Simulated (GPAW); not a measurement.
Consider LiCNO (R3m).

```xyz
4
Lattice="1.6440 0.9492 4.7621 -1.6440 0.9492 4.7621 0.0000 -1.8983 4.7621" Properties=species:S:1:pos:R:3 pbc="T T T"
O     0.0000    0.0000    8.3334
N     0.0000    0.0000    5.9139
C     0.0000    0.0000    7.1068
Li    0.0000    0.0000    0.0751
```

Absorber: atom 3, with 1 N at 1.19 Å and 1 O at 1.23 Å (linear, site symmetry 3m). Method: GPAW, LDA, full core hole (charged cell), 16-atom cell with 6.1 Å between holes, 4×4×4 k points, dipole transitions, Gaussian full width 0.9 eV up to 4 eV, rising linearly to 3.5 eV at 25 eV.

Where do the maxima of the C K edge fall?

Main maxima up to 24 eV above the zero (height): 0.1 eV (12.37), 4.5 eV (0.50) and 18.9 eV (2.01). A K edge sees empty p states on the absorber. The total-energy difference plus the lowest empty eigenvalue puts the zero at 290.21 eV. One term is added: -6.67 eV, since the hole is spin-paired here and a spin-polarised one costs that much less in the free atom (computed apart). The photon energy is then 283.54 eV. The functional and the charged cell's background leave an error in such absolute values: in the free atom LDA prices this hole 2.9 eV below PBE (computed apart), and PBE is itself good to a few eV.

The C K spectrum (energy from the lowest empty level; intensity scaled to a mean of 1 over the first 20 eV; polarised curves are means over the symmetry-equivalent atoms):

```tsv
E (eV)	isotropic	ε ⊥ c	ε ∥ c
-2.00	0.00	0.00	0.00
-1.25	0.04	0.06	0.00
-0.50	4.34	6.51	0.00
0.25	10.90	16.34	0.00
1.00	0.60	0.91	0.00
1.75	0.01	0.00	0.04
2.50	0.11	0.01	0.31
3.25	0.15	0.02	0.41
4.00	0.31	0.38	0.19
4.75	0.46	0.55	0.29
5.50	0.24	0.22	0.28
6.25	0.15	0.12	0.19
7.00	0.14	0.10	0.23
7.75	0.29	0.17	0.53
8.50	0.51	0.33	0.85
9.25	0.46	0.32	0.74
10.00	0.44	0.26	0.78
10.75	0.40	0.24	0.73
11.50	0.43	0.35	0.60
12.25	0.72	0.66	0.84
13.00	1.06	0.91	1.35
13.75	1.18	0.92	1.71
14.50	1.07	0.78	1.64
15.25	0.95	0.68	1.49
16.00	1.03	0.66	1.78
16.75	1.31	0.65	2.62
17.50	1.66	0.61	3.76
18.25	1.93	0.51	4.76
19.00	2.00	0.41	5.18
19.75	1.84	0.36	4.82
20.50	1.52	0.34	3.86
21.25	1.16	0.36	2.74
22.00	0.87	0.40	1.82
22.75	0.69	0.44	1.18
23.50	0.58	0.48	0.78
24.25	0.53	0.51	0.55
25.00	0.51	0.54	0.44
25.75	0.51	0.59	0.37
26.50	0.54	0.65	0.31
27.25	0.58	0.74	0.25
28.00	0.63	0.84	0.22
28.75	0.68	0.91	0.22
29.50	0.69	0.91	0.25
30.25	0.66	0.85	0.28
31.00	0.59	0.73	0.31
31.75	0.50	0.59	0.31
```

The holes are only 6.1 Å apart, so the shape is probably not converged with cell size; no larger cell was run here. The mesh is coarse (0.30 Å⁻¹ between points), so small maxima may be mesh ripples. Lifetime broadening is put in by hand, and intensities beyond about 20 eV depend on it and on the partial waves; weight that the partial waves miss at high energy is lost. The structure is a computed Materials Project entry and may be a hypothetical form.

Wall times of the underlying runs (GPAW, LDA, LiCNO, cutoff 500 eV), all on 4 MPI ranks of Intel Xeon 6975P-C (Granite Rapids), shared host:

| run | atoms | k-mesh | spectrum's k-mesh | empty bands | core hole | wall time |
| --- | --- | --- | --- | --- | --- | --- |
| SCF | 4 | 9×9×9 | – | – | – | 22 s |
| core-level spectrum | 16 | 4×4×4 | 4×4×4 | 109 | FCH | 48 s |

[Banner, clock and machine lines of the logs are left out without a mark of their own.]

[Logs are printed without paths, hosts, clocks, repeated set-up lines and the standing remarks that a program may print on its own settings, such as how far it seeks lower states.]

[Hosts, paths, dates, database ids (printed as entryN), source tags and the programs' standing remarks are cut or masked in the printed files.]

[Lists of maxima count a maximum above −3 eV only where it reaches 4 % of the highest in the window and stands out from its surroundings by 2 % of it (1.5 % where it reaches 55 %); shoulders and weaker maxima are passed over, and of the rest the first, up to two pre-edge ones and the few strongest are named.]
